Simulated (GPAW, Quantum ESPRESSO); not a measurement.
# O K-edge XANES of Ca3GeO (Pm-3m)

Do two independent programs agree on the O K edge of Ca3GeO (Pm-3m)? The same cell and functional are run with XSpectra and with GPAW.

Method: core-hole supercells, plane-wave PAW LDA (first program; GPAW 26.7.0 follows as the second), in Quantum ESPRESSO 7.5.

### 1. The starting structure

Symmetry: Pm-3m, No. 221, cubic system. The conventional cell has a = 4.728 Å, b = 4.728 Å, c = 4.728 Å, α = 90.00°, β = 90.00°, γ = 90.00°. Ge has 12 Ca at 3.34 Å nearest. Nearest to Ca lie 2 O at 2.36 Å. Nearest to O lie 6 Ca at 2.36 Å. Farther neighbours and most contacts between anions are not listed.

### 2. Ground state of the crystal (Quantum ESPRESSO)

The ground state comes first: it tells whether the system has a gap, which decides how the excited electron is treated.

The PAW data sets are made with ld1.x, with reconstruction data.

scf.in

```
&control
   calculation='scf', prefix='x', pseudo_dir='../pp', outdir='tmp', tprnfor=.true.
/
&system
   ibrav=0, nat=5, ntyp=3, nbnd=24
   ecutwfc=50, ecutrho=360
   occupations='smearing', smearing='mv', degauss=0.015
/
&electrons
   conv_thr=5.0e-08, electron_maxstep=120
   mixing_beta=0.5
/
ATOMIC_SPECIES
Ge 1.0 Ge.lda-n-kjpaw.UPF
Ca 1.0 Ca.lda-spn-kjpaw.UPF
O3 1.0 O.lda-n-kjpaw.UPF
CELL_PARAMETERS angstrom
  4.72800000 0.00000000 0.00000000
  0.00000000 4.72800000 0.00000000
  0.00000000 0.00000000 4.72800000
ATOMIC_POSITIONS crystal
Ge   0.00000000 0.00000000 0.00000000
Ca   0.50000000 0.00000000 0.50000000
Ca   0.00000000 0.50000000 0.50000000
Ca   0.50000000 0.50000000 0.00000000
O3   0.50000000 0.50000000 0.50000000
K_POINTS automatic
6 6 6 0 0 0
```

Launch:

```bash
$ OMP_NUM_THREADS=1 mpirun --oversubscribe --bind-to none -np 4 pw.x -nk 4 -in scf.in > scf.out
```

What it wrote:

```text
     [... banner and references ...]
using ibrav=0 with symmetry is DISCOURAGED, use correct ibrav instead

     G-vector sticks info
     --------------------

     Using Slab Decomposition

     bravais-lattice index     =            0
     lattice parameter (alat)  =       8.9346  a.u.
     unit-cell volume          =     713.2290 (a.u.)^3
     number of atoms/cell      =            5
     number of atomic types    =            3
     number of electrons       =        40.00
     number of Kohn-Sham states=           24
     kinetic-energy cutoff     =      50.0000  Ry
     charge density cutoff     =     360.0000  Ry
     scf convergence threshold =      5.0E-08
     mixing beta               =       0.5000
     number of iterations used =            8  plain     mixing
     Exchange-correlation= SLA  PZ   NOGX NOGC
                           (   1   1   0   0   0   0   0)

     celldm(1)=   8.934625  celldm(2)=   0.000000  celldm(3)=   0.000000
     celldm(4)=   0.000000  celldm(5)=   0.000000  celldm(6)=   0.000000

     crystal axes: (cart. coord. in units of alat)
               a(1) = (   1.000000   0.000000   0.000000 )
               a(2) = (   0.000000   1.000000   0.000000 )
               a(3) = (   0.000000   0.000000   1.000000 )

     reciprocal axes: (cart. coord. in units 2 pi/alat)
               b(1) = (  1.000000  0.000000  0.000000 )
               b(2) = (  0.000000  1.000000  0.000000 )
               b(3) = (  0.000000  0.000000  1.000000 )

     PseudoPot. #1 for Ge:     Pseudo is Projector augmented-wave + core cor, Zval =  4.0

     PseudoPot. #2 for Ca:     Pseudo is Projector augmented-wave + core cor, Zval = 10.0

     ../pp/O.lda-n-kjpaw.UPF
     Pseudo is Projector augmented-wave + core cor, Zval =  6.0
     Shape of augmentation charge: PSQ
     Using radial grid of 1095 points,  4 beta functions with:
                l(1) =   0
                l(2) =   0
                l(3) =   1
                l(4) =   1
     Q(r) pseudized with 0 coefficients

     atomic species   valence    mass     pseudopotential
     Ge                4.00     1.00000     Ge( 1.00)
     Ca               10.00     1.00000     Ca( 1.00)
     O3                6.00     1.00000     O ( 1.00)

     48 Sym. Ops., with inversion, found

   Cartesian axes

     site n.     atom                  positions (alat units)
         1        Ge     tau(   1) = (   0.0000000   0.0000000   0.0000000  )
         2        Ca     tau(   2) = (   0.5000000   0.0000000   0.5000000  )
         3        Ca     tau(   3) = (   0.0000000   0.5000000   0.5000000  )
         4        Ca     tau(   4) = (   0.5000000   0.5000000   0.0000000  )
         5        O3     tau(   5) = (   0.5000000   0.5000000   0.5000000  )

     number of k points=    20  Marzari-Vanderbilt smearing, width (Ry)=  0.0150
                       cart. coord. in units 2pi/alat
        k(    1) = (   0.0000000   0.0000000   0.0000000), wk =   0.0092593
        k(    2) = (   0.0000000   0.0000000   0.1666667), wk =   0.0555556
        k(    3) = (   0.0000000   0.0000000   0.3333333), wk =   0.0555556
        k(    4) = (   0.0000000   0.0000000  -0.5000000), wk =   0.0277778
        k(    5) = (   0.0000000   0.1666667   0.1666667), wk =   0.1111111
[...]
k(   18) = (   0.3333333   0.3333333  -0.5000000), wk =   0.1111111
        k(   19) = (   0.3333333  -0.5000000  -0.5000000), wk =   0.0555556
        k(   20) = (  -0.5000000  -0.5000000  -0.5000000), wk =   0.0092593

     Dense  grid:    82057 G-vectors     FFT dimensions: (  54,  54,  54)

     Smooth grid:    34049 G-vectors     FFT dimensions: (  45,  45,  45)

     Initial potential from superposition of free atoms

     starting charge      39.9868, renormalised to      40.0000
     Starting wfcs are   32 randomized atomic wfcs
     Checking if some PAW data can be deallocated...

[...]
estimated scf accuracy    <       0.00359126 Ry

[...]
c_bands:  2 eigenvalues not converged
     c_bands:  1 eigenvalues not converged
[...]
total energy              =    -589.92885522 Ry
[...]
iteration # 11     ecut=    50.00 Ry     beta= 0.50
     Davidson diagonalization with overlap
     ethr =  2.02E-08,  avg # of iterations =  1.8

     total energy              =    -589.92884724 Ry
     estimated scf accuracy    <       0.00001890 Ry

     iteration # 12     ecut=    50.00 Ry     beta= 0.50
     Davidson diagonalization with overlap
     ethr =  2.02E-08,  avg # of iterations =  4.1

     total energy              =    -589.92884996 Ry
     estimated scf accuracy    <       0.00000026 Ry

     iteration # 13     ecut=    50.00 Ry     beta= 0.50
     Davidson diagonalization with overlap
     ethr =  6.47E-10,  avg # of iterations =  7.6

     End of self-consistent calculation

          k = 0.0000 0.0000 0.0000 (  4337 PWs)   bands (ev):

   -32.6537 -32.5361 -32.5361 -14.1656 -14.1656 -14.1656 -13.8266 -13.8266
   -13.8266 -13.6900 -13.6900 -13.6900 -10.5806   0.1465   3.9596   3.9596
     3.9596   8.2312   8.2312   8.3375   8.3375   8.3375   8.8665   8.8665

          k = 0.0000 0.0000 0.1667 (  4248 PWs)   bands (ev):

   -32.6466 -32.5428 -32.5360 -14.1716 -14.1476 -14.1476 -13.8328 -13.8328
   -13.8292 -13.7577 -13.7019 -13.7019 -10.4532   0.2483   3.6964   3.9257
[...]
k = 0.0000 0.0000 0.3333 (  4228 PWs)   bands (ev):

[...]
k = 0.0000 0.0000-0.5000 (  4220 PWs)   bands (ev):

[...]
k = 0.0000 0.1667 0.1667 (  4250 PWs)   bands (ev):

[...]
k = 0.0000 0.1667 0.3333 (  4246 PWs)   bands (ev):

[...]
k = 0.0000 0.1667-0.5000 (  4254 PWs)   bands (ev):

[...]
k = 0.0000 0.3333 0.3333 (  4254 PWs)   bands (ev):

[...]
k = 0.0000 0.3333-0.5000 (  4274 PWs)   bands (ev):

[...]
k = 0.0000-0.5000-0.5000 (  4260 PWs)   bands (ev):

[...]
k = 0.1667 0.1667 0.1667 (  4235 PWs)   bands (ev):

[...]
k = 0.1667 0.1667 0.3333 (  4251 PWs)   bands (ev):

[...]
k = 0.1667 0.1667-0.5000 (  4268 PWs)   bands (ev):

[...]
k = 0.1667 0.3333 0.3333 (  4258 PWs)   bands (ev):

[...]
k = 0.1667 0.3333-0.5000 (  4276 PWs)   bands (ev):

[...]
k = 0.1667-0.5000-0.5000 (  4252 PWs)   bands (ev):

[...]
k = 0.3333 0.3333 0.3333 (  4296 PWs)   bands (ev):

[...]
k = 0.3333 0.3333-0.5000 (  4258 PWs)   bands (ev):

[...]
k = 0.3333-0.5000-0.5000 (  4256 PWs)   bands (ev):

[...]
k =-0.5000-0.5000-0.5000 (  4272 PWs)   bands (ev):

   -32.5733 -32.5733 -32.5733 -14.9459 -14.0761 -14.0761 -14.0761 -13.6893
   -13.6893 -13.6803 -13.6803 -13.6803  -9.3565   0.8646   2.6007   2.6007
     2.6007   6.8300   6.8300   6.8300   9.2885   9.2885   9.2885  10.8933

     the Fermi energy is     8.2837 ev

!    total energy              =    -589.92885027 Ry
     total all-electron energy =     -8414.881138 Ry
     estimated scf accuracy    <       0.00000002 Ry
     smearing contrib. (-TS)   =       0.00008225 Ry
     internal energy E=F+TS    =    -589.92893252 Ry

     The total energy is F=E-TS. E is the sum of the following terms:
     one-electron contribution =    -108.10046368 Ry
     hartree contribution      =      69.02262461 Ry
     xc contribution           =     -50.12756250 Ry
     ewald contribution        =    -174.72197603 Ry
     one-center paw contrib.   =    -326.00155491 Ry

     convergence has been achieved in  13 iterations

     Forces acting on atoms (cartesian axes, Ry/au):

     atom    1 type  1   force =     0.00000000    0.00000000    0.00000000
     atom    2 type  2   force =     0.00000000    0.00000000    0.00000000
     atom    3 type  2   force =     0.00000000    0.00000000    0.00000000
     atom    4 type  2   force =     0.00000000    0.00000000    0.00000000
     atom    5 type  3   force =     0.00000000    0.00000000    0.00000000

     Total force =     0.000000     Total SCF correction =     0.000000

     XML data file, charge density, pseudopotentials, collected wavefunctions

=------------------------------------------------------------------------------=
   JOB DONE.
=------------------------------------------------------------------------------=
```

Run time: 18 s. Hardware: 4 MPI ranks of Arm Neoverse V2, shared host; peak memory 0.16 GiB.

Absorbing atoms carry a label of their own (element plus a letter or digit), as the spectrum program needs them as separate species.

The mesh shows no gap, so the system is treated as a metal and the core electron is put at the Fermi level (neutral cell).

### 3. Spectrum without a core hole, O atom 5 (Quantum ESPRESSO)

This cheap baseline ignores the attraction of the hole: it shows the absorber's empty states as they are in the ground state.

The absorber has 6 Ca at 2.36 Å (octahedral, site symmetry m-3m).

xspectra.in

```
&input_xspectra
   calculation='xanes_dipole', edge='K'
   prefix='x', outdir='tmp', xiabs=3, xe0=8.2837
   xonly_plot=.false., x_save_file='xanes.sav'
   xniter=3000, xcheck_conv=20, xerror=0.005
   xcoordcrys=.false., xepsilon(1)=1, xepsilon(2)=0, xepsilon(3)=0
/
&plot
   xnepoint=413, xemin=-10, xemax=45, terminator=.true., cut_occ_states=.true.
   xgamma=0.4
/
&pseudos
   filecore='../O.wfc'
/
&cut_occ
   cut_desmooth=0.1, cut_stepl=0.05, cut_stepu=0.05, cut_ierror=1e-5
/
6 6 6 0 0 0
```

Launch:

```bash
$ OMP_NUM_THREADS=1 mpirun --oversubscribe --bind-to none -np 4 xspectra.x -nk 4 -in xspectra.in > xspectra.out
```

What it wrote:

```text
     [... banner and references ...]
Reading input_file

     calculation: xanes_dipole

     xepsilon  [cartesian coordinates]:   1.000000   0.000000   0.000000

     xonly_plot: FALSE
        => complete calculation: Lanczos + spectrum plot

     filecore (core-wavefunction file): ../O.wfc

     main plot parameters:
        cut_occ_states: TRUE
        gamma_mode:  constant
        -> using xgamma [eV]:  0.40
        xemin [eV]: -10.00
        xemax [eV]:  45.00
        xnepoint:  413
        xe0 [eV]:   8.283700 (energy zero read in input file)

[...]
Results of STEP 1 successfully written in x_save_file
     x_save_file name:
     ->  xanes.sav
     x_save_file version:  2

     ... End STEP 1 ...

     ... Begin STEP 2 ...

     The spectrum is calculated using the following parameters:
        xe0 [eV]:    8.2837
        the occupied states are elimintate from the spectrum
        xemin [eV]: -10.00
        xemax [eV]:  45.00
        xnepoint:  413
        constant broadening parameter [eV]:    0.400
        Core level energy [eV]:  -543.1
         (from electron binding energy of neutral atoms in X-ray data booklet)

     Cross-section successfully written in xanes.dat

     ... End STEP 2 ...

                                END JOB XSpectra
```

It took 58 s on 4 MPI ranks; peak memory 0.13 GiB; 3.9 min of CPU time.

The O K spectrum, O atom 5, no core hole (energy from the energy zero of the input (xe0, at the border of filled and empty states); intensity scaled to a mean of 1 over the first 20 eV; the points at xe0, where the cut of filled states can leave a spike, are interpolated):

```
E (eV)  intensity
  -2.0       0.05
  -1.4       0.07
  -0.8       0.09
  -0.2       0.15
   0.4       0.26
   1.0       0.67
   1.6       1.26
   2.2       1.29
   2.8       1.06
   3.4       1.17
   4.0       0.98
   4.6       1.47
   5.2       2.27
   5.8       2.63
   6.4       2.01
   7.0       1.32
   7.6       1.45
   8.2       1.77
   8.8       1.01
   9.4       0.55
  10.0       0.50
  10.6       0.56
  11.2       0.48
  11.8       0.55
  12.4       0.63
  13.0       0.71
  13.6       0.70
  14.2       0.91
  14.8       1.01
  15.4       0.95
  16.0       0.90
  16.6       0.75
  17.2       0.63
  17.8       0.56
  18.4       0.73
  19.0       0.86
  19.6       0.67
  20.2       0.59
  20.8       0.72
  21.4       0.92
  22.0       1.12
  22.6       0.90
  23.2       0.68
  23.8       0.76
  24.4       1.10
  25.0       0.97
  25.6       0.94
  26.2       0.78
  26.8       0.66
  27.4       0.75
  28.0       0.81
  28.6       0.81
  29.2       0.79
  29.8       0.63
  30.4       0.73
  31.0       0.76
  31.6       0.67
```

Main maxima below 24 eV (height): 2.0 eV (1.32), 3.2 eV (1.20), 5.6 eV (2.66), 8.2 eV (1.79), 14.7 eV (1.02) and 22.0 eV (1.12). A K edge sees empty p states on the absorber.

### 4. Another broadening

The final state's lifetime shortens with energy, so measured features broaden above the edge; the saved Lanczos coefficients are redrawn with a width that grows.

xspectra_plot.in

```
&input_xspectra
   calculation='xanes_dipole', edge='K'
   prefix='x', outdir='tmp', xiabs=3, xe0=8.2837
   xonly_plot=.true., x_save_file='xanes.sav'
   xniter=3000, xcheck_conv=20, xerror=0.005
   xcoordcrys=.false., xepsilon(1)=1, xepsilon(2)=0, xepsilon(3)=0
/
&plot
   xnepoint=413, xemin=-10, xemax=45, terminator=.true., cut_occ_states=.true.
   gamma_mode='variable', gamma_energy(1)=4, gamma_energy(2)=25, gamma_value(1)=0.3, gamma_value(2)=2.5
/
&pseudos
   filecore='../O.wfc'
/
&cut_occ
   cut_desmooth=0.1, cut_stepl=0.05, cut_stepu=0.05, cut_ierror=1e-5
/
6 6 6 0 0 0
```

Launch:

```bash
$ OMP_NUM_THREADS=1 xspectra.x -in xspectra_plot.in > xspectra_plot.out
```

What it wrote:

```text
     [... banner and references ...]
Reading input_file
     -------------------------------------------------------------------------

     calculation: xanes_dipole

     xonly_plot: TRUE
        => only the spectrum plot

     main plot parameters:
        cut_occ_states: TRUE
        gamma_mode:  variable
        -> first, constant up to point ( 4.00, 0.30) [eV]
        -> then, linear up to point (25.00, 2.50) [eV]
        -> finally, constant up to xemax
        xemin [eV]: -10.00
        xemax [eV]:  45.00
        xnepoint:  413
[...]
xemin [eV]: -10.00
        xemax [eV]:  45.00
        xnepoint:  413
        energy-dependent broadening parameter:
         -> first, constant up to point ( 4.00, 0.30) [eV]
         -> then, linear up to point (25.00, 2.50) [eV]
         -> finally, constant up to xemax
        Core level energy [eV]:  -543.1
         (from electron binding energy of neutral atoms in X-ray data booklet)

     Cross-section successfully written in xanes.dat

     -------------------------------------------------------------------------
                                END JOB XSpectra
     -------------------------------------------------------------------------
[key lines of the parts left out:]
Fermi level [eV]:   8.4466
```

Run time: 2.4 s. Hardware: 1 MPI rank; peak memory 0.04 GiB.

With a Lorentzian half width 0.3 eV up to 4 eV, rising linearly to 2.5 eV at 25 eV, the maxima are 1.9 eV (1.40), 3.2 eV (1.28), 5.6 eV (2.53), 7.9 eV (1.48), 15.0 eV (0.83) and 22.4 eV (0.80).

### 5. Supercell without a hole, the energy reference (Quantum ESPRESSO)

The photon energy needs a difference of total energies, so the cell and mesh of the coming hole run are first run without a hole.

scf.in

```
&control
   calculation='scf', prefix='x', pseudo_dir='../pp', outdir='tmp', tprnfor=.true.
/
&system
   ibrav=0, nat=10, ntyp=3, nbnd=49
   ecutwfc=50, ecutrho=360
   occupations='smearing', smearing='mv', degauss=0.015
/
&electrons
   conv_thr=1.0e-07, electron_maxstep=120
   mixing_beta=0.5
/
ATOMIC_SPECIES
Ge 1.0 Ge.lda-n-kjpaw.UPF
Ca 1.0 Ca.lda-spn-kjpaw.UPF
O 1.0 O.lda-n-kjpaw.UPF
CELL_PARAMETERS angstrom
  4.72800000 0.00000000 4.72800000
  0.00000000 4.72800000 4.72800000
  -4.72800000 0.00000000 4.72800000
ATOMIC_POSITIONS crystal
Ge   0.00000000 0.00000000 0.00000000
Ge   0.50000000 0.00000000 0.50000000
Ca   0.50000000 0.00000000 0.00000000
Ca   0.00000000 0.00000000 0.50000000
Ca   0.00000000 0.50000000 0.00000000
Ca   0.50000000 0.50000000 0.50000000
Ca   0.00000000 0.50000000 0.50000000
Ca   0.50000000 0.50000000 0.00000000
O    0.25000000 0.50000000 0.75000000
O    0.75000000 0.50000000 0.25000000
K_POINTS automatic
5 5 5 0 0 0
```

Launch:

```bash
$ OMP_NUM_THREADS=1 mpirun --oversubscribe --bind-to none -np 4 pw.x -nk 4 -in scf.in > scf.out
```

What it wrote:

```text
     [... banner and references ...]
[banner, memory and clock lines left out]
Found identity + ( -0.5000  0.0000 -0.5000) symmetry
     This is a supercell, fractional translations are disabled
     using ibrav=0 with symmetry is DISCOURAGED, use correct ibrav instead

     G-vector sticks info

     bravais-lattice index     =            0
     lattice parameter (alat)  =      12.6355  a.u.
     unit-cell volume          =    1426.4580 (a.u.)^3
[...]
atom    1 type  1   force =     0.00000000   -0.00000000   -0.00000000
     atom    2 type  1   force =     0.00000000   -0.00000000    0.00000000
     atom    3 type  2   force =    -0.00000000    0.00000000   -0.00000000
[...]
atom    9 type  3   force =    -0.00000000    0.00000000   -0.00000000
     atom   10 type  3   force =     0.00000000    0.00000000    0.00000000

     Total force =     0.000000     Total SCF correction =     0.000000

     XML data file, charge density, pseudopotentials, collected wavefunctions
[key lines of the parts left out:]
!    total energy              =   -1179.85916523 Ry
the Fermi energy is     8.3332 ev
convergence has been achieved in  12 iterations
```

It took 50 s on 4 MPI ranks; peak memory 0.31 GiB; 3.3 min of CPU time.

Reference energy: -228980.601 eV with the cores included.

(Part 1 of 4 ends here.)

[Banner, clock and machine lines of the logs are left out without a mark of their own.]

[Logs are printed without paths, hosts, clocks, repeated set-up lines and the standing remarks that a program may print on its own settings, such as how far it seeks lower states.]

[Hosts, paths, dates, database ids (printed as entryN), source tags and the programs' standing remarks are cut or masked in the printed files.]

[Lists of maxima count a maximum above −3 eV only where it reaches 4 % of the highest in the window and stands out from its surroundings by 2 % of it (1.5 % where it reaches 55 %); shoulders and weaker maxima are passed over, and of the rest the first, up to two pre-edge ones and the few strongest are named.]
